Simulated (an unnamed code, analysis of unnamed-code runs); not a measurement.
## Where H_i (6-fold void) puts its levels in the gap of AlH3 (R-3c)

Wanted: the transition levels of a self-interstitial in AlH3 (R-3c), from a cell of 64 host atoms with 1 H put in.

Calculated with the unnamed code; place-levels on r2SCAN runs: charge-transition levels and formation energies with image-charge correction and potential alignment at the atomic sites.

## (1) The starting structure

The cell holds 65 atoms: 16 Al and 49 H. Cell: a = 9.364 Å, b = 9.364 Å, c = 9.364 Å, α = 56.5°, β = 56.5°, γ = 56.5°. It derives from AlH3 (space group R-3c). Nearest the centre at fractional (0.091, 0.091, 0.091): H65 at 0.00 Å, H16 at 1.81 Å, H19 at 1.81 Å, H36 at 1.81 Å, H15 at 1.84 Å, H37 at 1.84 Å, H22 at 1.84 Å, Al2 at 2.13 Å.

Screening for the image-charge correction: ε∞ = (4.62, 4.62, 4.82), ε0 = (11.29, 11.29, 13.67), computed on the host (DFPT, PBEsol, on the r2SCAN cell), and a cell off the functional's own equilibrium shifts the ionic part.

The cell's shortest repeat is 8.9 Å.

## (2) Charge states

A transition level is the Fermi level at which two charge states cost the same, so each charge needs its own total energy, at its own relaxed structure.

Each atom starts 0.05 Å or so off its site in a random direction: a symmetric start keeps its symmetry, and would miss off-centre moves and Jahn–Teller distortions. Forces are taken at the zone centre alone. The cell holds 1 electron fewer than the neutral one, with a uniform background that keeps it neutral on the whole.

The sampling was tested on the host first: at the k-points planned (1x1x1 Gamma-centred) its energy lies 0.024 eV an atom from the dense-mesh value, so the final energies take a denser sampling.

One of the inputs; charge, spin and start change from state to state.

qp1.relax_smeared/input.yaml

```yaml
crystal:
  lattice:
    - [4.43282735, 2.5592941, 7.84086127]
    - [-4.43282735, 2.5592941, 7.84086127]
    - [0.0, -5.11858809, 7.8408613]
  atoms:
    - { symbol: Al, position: [0.25, 0.25, 0.25] }
    - { symbol: Al, position: [0.0, 0.0, 0.0] }
    - { symbol: H, position: [0.18866411, 0.375, 0.06133589] }
    - { symbol: H, position: [0.375, 0.06133589, 0.18866411] }
[... 3 atom lines left out ...]
    - { symbol: H, position: [0.06133589, 0.18866411, 0.375] }
    - { symbol: Al, position: [0.25, 0.25, 0.75] }
    - { symbol: Al, position: [0.0, 0.0, 0.5] }
[... 3 atom lines left out ...]
    - { symbol: H, position: [0.125, 0.43866411, 0.81133589] }
    - { symbol: H, position: [0.31133589, 0.125, 0.93866411] }
    - { symbol: H, position: [0.06133589, 0.18866411, 0.875] }
    - { symbol: Al, position: [0.25, 0.75, 0.25] }
    - { symbol: Al, position: [0.0, 0.5, 0.0] }
    - { symbol: H, position: [0.18866411, 0.875, 0.06133589] }
[... 1 atom line left out ...]
    - { symbol: H, position: [0.43866411, 0.81133589, 0.125] }
    - { symbol: H, position: [0.125, 0.93866411, 0.31133589] }
[... 10 atom lines left out ...]
    - { symbol: Al, position: [0.75, 0.25, 0.25] }
    - { symbol: Al, position: [0.5, 0.0, 0.0] }
[... 1 atom line left out ...]
    - { symbol: H, position: [0.875, 0.06133589, 0.18866411] }
    - { symbol: H, position: [0.93866411, 0.31133589, 0.125] }
[... 1 atom line left out ...]
    - { symbol: H, position: [0.81133589, 0.125, 0.43866411] }
[... 25 atom lines left out ...]
    - { symbol: H, position: [0.090567, 0.090567, 0.090567] }
  host:
    repeats: [2, 2, 2]
    atoms:
      - { symbol: Al, position: [0.5, 0.5, 0.5] }
      - { symbol: Al, position: [0.0, 0.0, 0.0] }
      # ... 6 more atoms of the perfect host
total_charge: 1
basis:
  ecutwfc: 500
  xc_grid: 2
hamiltonian:
  xc: r2scan
kpoints:
  mp_grid: { grid: [1, 1, 1] }
scf:
  occupations: { method: fermi_dirac, width: 0.01 }
  max_iter: 60
output:
  forces: true
  charged_corrections:
    epsilon: [4.62, 4.62, 4.82]
    static_epsilon: [11.29, 11.29, 13.67]
    defect_position: [0.090567, 0.090567, 0.090567]
relax:
  f_tol: 0.01
  max_steps: 80
  random_displacement: { amplitude: 0.05, seed: 4516 }
checkpoint:
  write: "../qp1.relax_smeared.run"
  compress: false
  write_wavefunctions: true
  write_every: 100000
```

On the command line:

```
$ dft run input.yaml --threads 4 --pin off --max-ram 7536MiB --backend cpu --events-out ev --progress --plain --runs-dir out
```

The relaxed structure is kept and the sampling changed to a 2×2×2 shifted mesh.

The run of this state that the levels use, under r2SCAN:

qp1.point/input.yaml

```yaml
crystal:
  checkpoint: "../qp1.relax_smeared.run"
  host: checkpoint
total_charge: 1
basis:
  ecutwfc: 500
  xc_grid: 2
hamiltonian:
  xc: r2scan
kpoints:
  mp_grid: { grid: [2, 2, 2], shift: [0.5, 0.5, 0.5] }
scf:
  occupations: { method: fermi_dirac, width: 0.01 }
  max_iter: 60
output:
  forces: true
  eigenvalues: true
  charged_corrections:
    epsilon: [4.62, 4.62, 4.82]
    static_epsilon: [11.29, 11.29, 13.67]
    defect_position: [0.090567, 0.090567, 0.090567]
  eigenstates: { localisation: true }
  populations: true
  band_densities: [{ bands: [v1, v1] }, { bands: [c1, c1] }]
  write_density: true
  write_potential: true
  volumetric_format: npy
checkpoint:
  read: "../qp1.relax_smeared.run"
  write: "../qp1.point.run"
  compress: false
  write_wavefunctions: false
  write_every: 100000
```

Relaxations under r2SCAN at the zone centre alone; times on 4 threads of Arm Neoverse N1, shared host:

| charge | moment (μB) | occupations | outcome | steps | largest displacement against the far atoms (Å) | time |
| --- | --- | --- | --- | --- | --- | --- |
| 0 | 1 | fermi-dirac | converged | 23 | 1.72 | 6.1 min |
| +1 | 0 | fermi-dirac | converged | 16 | 1.34 | 95 s |

Single points under r2SCAN at a 2×2×2 shifted mesh; times on 4 threads of Arm Neoverse N1, shared host:

| charge | moment (μB) | occupations | outcome | time |
| --- | --- | --- | --- | --- |
| 0 | 1 | fermi-dirac | converged | 2.1 min |
| +1 | 0 | fermi-dirac | converged | 41 s |

Distances (Å) from H65 to the nearest atoms after relaxation with r2SCAN:

| charge | moment (μB) | 1. | 2. | 3. | 4. | 5. | 6. |
| --- | --- | --- | --- | --- | --- | --- | --- |
| 0 | 1 | H 0.77 | H 2.00 | Al 2.18 | H 2.20 | Al 2.24 | H 2.25 |
| +1 | 0 | H 0.77 | H 1.98 | H 2.22 | Al 2.22 | H 2.24 | Al 2.25 |

## (3) place-levels, r2SCAN

A charged cell interacts with its images and the background, and its potential has another zero than the host's. place-levels removes the first by a point-charge model, screened by the static dielectric constant since the ions have relaxed around the charge, and the second by comparing potentials at atoms far from the defect.

The host is a run of the defect-free crystal in the same cutoffs, grids and k-points, so that basis and sampling errors cancel in part in the differences. The host is run in a cell of 8 atoms on a matching mesh. Its band edges are searched through the zone by a band path, so the gap is smaller than, or equal to, that on the mesh. Chemical potentials are energies per atom of H (H2 molecule), run with the same functional and cutoff.

levels.point.yaml

```yaml
host:
  run: host.point.run
states: [q0_M1.point.run, qp1.point.run]
geometry_from:
  q0_M1.point.run: q0_M1.relax_smeared.run
  qp1.point.run: qp1.relax_smeared.run
  host.point.run: host.relax.run
chemical_potentials:
  H:
    energy: -15.945667
    dataset: "<sha256 of the dataset>"
epsilon: [4.62, 4.62, 4.82]
static_epsilon: [11.29, 11.29, 13.67]
vertical:
  - { from: qp1.point.run, to: qp1.point_neutral.run }
```

On the command line:

```
$ dft place-levels levels.point.yaml -- --threads 4 --pin off --max-ram 7536MiB
```

Numbers of over 12 decimals in the logs are rounded to 6 here.

What it wrote:

```text
[... repeated set-up lines and file paths are left out, and long positions are rounded to six places ...]
(+1/0) 3.072 eV above the valence edge (+3.722 eV without the band-filling correction), in the conduction band
formation energy of charge +1: -1.222 eV with the Fermi level at the valence edge
formation energy of charge 0: +1.850 eV with the Fermi level at the valence edge
vertical +1 to 0: no energy, since no alignment is typed
  the change from vertical[0].from (qp1.point.run) to vertical[0].to (qp1.point_neutral.run): by its potential at epsilon [4.62, 4.62, 4.82] it stands at 0.125 0.901 0.347, with an rms radius of about 4.6 Å (2.7 2.6 2.6 Å across the planes of the cell's [...]
  edges by r2scan, gap 3.039 eV; the host is sampled to repeats of 17.73 Å
  the defect's cells are sampled to repeats of 17.73 Å, like sampling
  charge +1: -9434.3246 eV with its correction of +0.238 eV, at epsilon [11.29, 11.29, 13.67], aligned at sites: +0.0251 eV, mean over 8 atomic sites at or beyond 4.43 Å from the defect at [0.0906, 0.0906, 0.0906], with +0.000000 for the charge's moments and [...]
  charge 0: +0.000 eV for its dipole among its images, +0.000 omitted
  of states[1] (qp1.point.run): it parts from the run at its places by a charge that spreads by about 2.7 Å along one vector (1.3 Å or more is wide), by its potential at epsilon [4.62, 4.62, 4.82], taken for that of held ions (one typed too small widens it), [...]
  of states[0] (q0_M1.point.run): a band-filling correction moves a carrier to the host's band edge, which changes its energy by -0.650 eV; [...]
  of vertical[0].from (qp1.point.run): it parts from the run at its places by a charge that spreads by about 2.7 Å along one vector (1.3 Å or more is wide), by its potential at epsilon [4.62, 4.62, 4.82], taken for that of held ions (one typed too small [...]
  of vertical[0].to (qp1.point_neutral.run): its moments are held at its close (magnetization.spin_locking), by a field of 0.163 eV a Bohr magneton, and its energy and levels are of the state that this holds: a run that lets them go can end lower; [...]
```

Wall time 0.33 s (4 threads of Arm Neoverse N1, shared host).

Levels between the charges placed, in eV above the valence top:

|  | gap (eV) | (+1/0) |
| --- | --- | --- |
| r2SCAN | 3.04 | 3.07 |

Corrections by state:

| charge | moment (μB) | image terms and alignment (eV) | band filling (eV) | ε used | over the lowest of its charge, as the program ranks them, band filling apart (eV) |
| --- | --- | --- | --- | --- | --- |
| +1 | 0.0 | 0.238 | - | principal values (11.29, 11.29, 13.67) | 0.000 |
| 0 | 1.0 | 0.000 | -0.650 | - | 0.000 |

The charged structures listed were also run neutral, and place-levels reads from each pair, by the potential or the spins, how wide the charge is by which they differ; that can be the carrier of either run.

| charge | rms radius (Å) | spread where it is widest against the cell (Å) | wide from (Å) | reading |
| --- | --- | --- | --- | --- |
| +1 | 4.6 | 2.70 | 1.26 | wide |

The neutral runs of these pairs need not share the spin of the lowest neutral state, and very wide values only mean spread over the cell.

From the program's caveats on the states, each cut to its opening words:

- charge +1: it parts from the run at its places by a charge that spreads by about 2.7 Å along one vector (1.3 Å or more is wide), by its potential at epsilon [4.62, 4.62, [...]
- charge 0 (1 μB): a band-filling correction moves a carrier to the host's band edge, which changes its energy by -0.650 eV
- charge 0 (1 μB): its sublattices stand up to 0.0122 Å off the host's, which by the two runs' forces adds about -0.01 eV to its energy against the host's, and moves the band [...]
- charge 0 (1 μB): its moments are held at its close (magnetization.spin_locking), by a field of 0.163 eV a Bohr magneton, and its energy and levels are of the state that this [...]
- charge 0 (1 μB): flagged: stability check not made

The host's formation energy from the elements is -0.067 eV per atom; it sets how far the chemical potentials can move.

Formation energies (eV), Al-rich (Δμ(Al) = 0.00 eV, Δμ(H) = -0.09 eV):

| charge | Fermi level at the valence top | at the conduction bottom |
| --- | --- | --- |
| +1 | -1.13 | 1.91 |
| 0 | 1.94 | 1.94 |

Formation energies (eV), H-rich (Δμ(H) = 0.00 eV, Δμ(Al) = -0.27 eV):

| charge | Fermi level at the valence top | at the conduction bottom |
| --- | --- | --- |
| +1 | -1.22 | 1.82 |
| 0 | 1.85 | 1.85 |

## (4) The same at the relaxations' own k-points

The relaxations' own energies give the levels at their sampling, for comparison.

levels.relax_mesh.yaml

```yaml
host:
  run: host.relax.run
states: [q0_M1.relax_smeared.run, qp1.relax_smeared.run]
chemical_potentials:
  H:
    energy: -15.945667
    dataset: "<sha256 of the dataset>"
```

On the command line:

```
$ dft place-levels levels.relax_mesh.yaml -- --threads 4 --pin off --max-ram 7536MiB
```

What it wrote:

```text
(+1/0) 2.775 eV above the valence edge, 0.245 eV under the conduction edge
formation energy of charge +1: -1.331 eV with the Fermi level at the valence edge
formation energy of charge 0: +1.444 eV with the Fermi level at the valence edge
  edges by r2scan, gap 3.020 eV; the host is sampled to repeats of 8.87 Å
[... the lines on each state left out ...]
```

Wall time 0.14 s (4 threads).

Levels between neighbouring charges, in eV above the valence top:

|  | gap (eV) | (+1/0) |
| --- | --- | --- |
| the zone centre alone | 3.02 | 2.78 |
| a 2×2×2 shifted mesh | 3.04 | 3.07 |

Going from the zone centre alone to a 2×2×2 shifted mesh moves formation energies against the elements by up to 0.41 eV; band-filling terms, which differ between samplings, are in these energies.

## (5) Results

```
gap of the host                                                          : 3.04 eV (r2SCAN)
level (plus 1/0)                                                         : 3.07 eV above the valence top, past the conduction bottom (3.72 eV above the valence top without the band-filling term)
lowest of the charges placed, just above the valence top (0.02 eV)       : +1
lowest of the charges placed, just below the conduction bottom (0.02 eV) : +1
lowest formation energy at mid-gap of the charges run, Al-rich           : 0.39 eV
lowest formation energy at mid-gap of the charges run, H-rich            : 0.30 eV
```

In words: Of the charges placed (0 and +1), +1 is the lowest from 0.02 eV above the valence top to 0.02 eV below the conduction bottom, a gap of 3.04 eV. Charges above +1 and below 0 were not placed, so these runs say nothing of levels that involve them. States placed: +1 at 0 μB; 0 at 1 μB. Other spin states or structures, where not listed, weren't placed. The program finds carriers beyond a band edge of the host and adds a band-filling term at charge 0 (-0.65 eV); steps to such a charge show no bound level, and a defect level inside a band would be read the same way. At charge 0 and +1 the atom put in ends up to 1.7 Å from its starting place, so the name tells the start alone and the levels can join different sites. Going from the zone centre alone to a 2×2×2 shifted mesh moves formation energies against the elements by up to 0.41 eV; band-filling terms, which differ between samplings, are in these energies. What this leaves open: the images are only 8.9 Å apart; r2SCAN makes the gap too small and tends to spread out bound carriers.

[Logs are printed without paths, hosts, clocks, repeated set-up lines and the standing remarks that a program may print on its own settings, such as how far it seeks lower states.]

[Hosts, paths, dates, database ids (printed as entryN), source tags and the programs' standing remarks are cut or masked in the printed files.]

[Where a table of states has a column of steps, it counts the stored structures, which are thinned; the runs took as many ionic steps or more.]

[A defect's name tells the site on which it was built; relaxed atoms can leave that site.]

[For some hosts the program warned that the k-mesh of the response run may be too coarse for force constants and the static dielectric constant; such warnings are not shown here.]
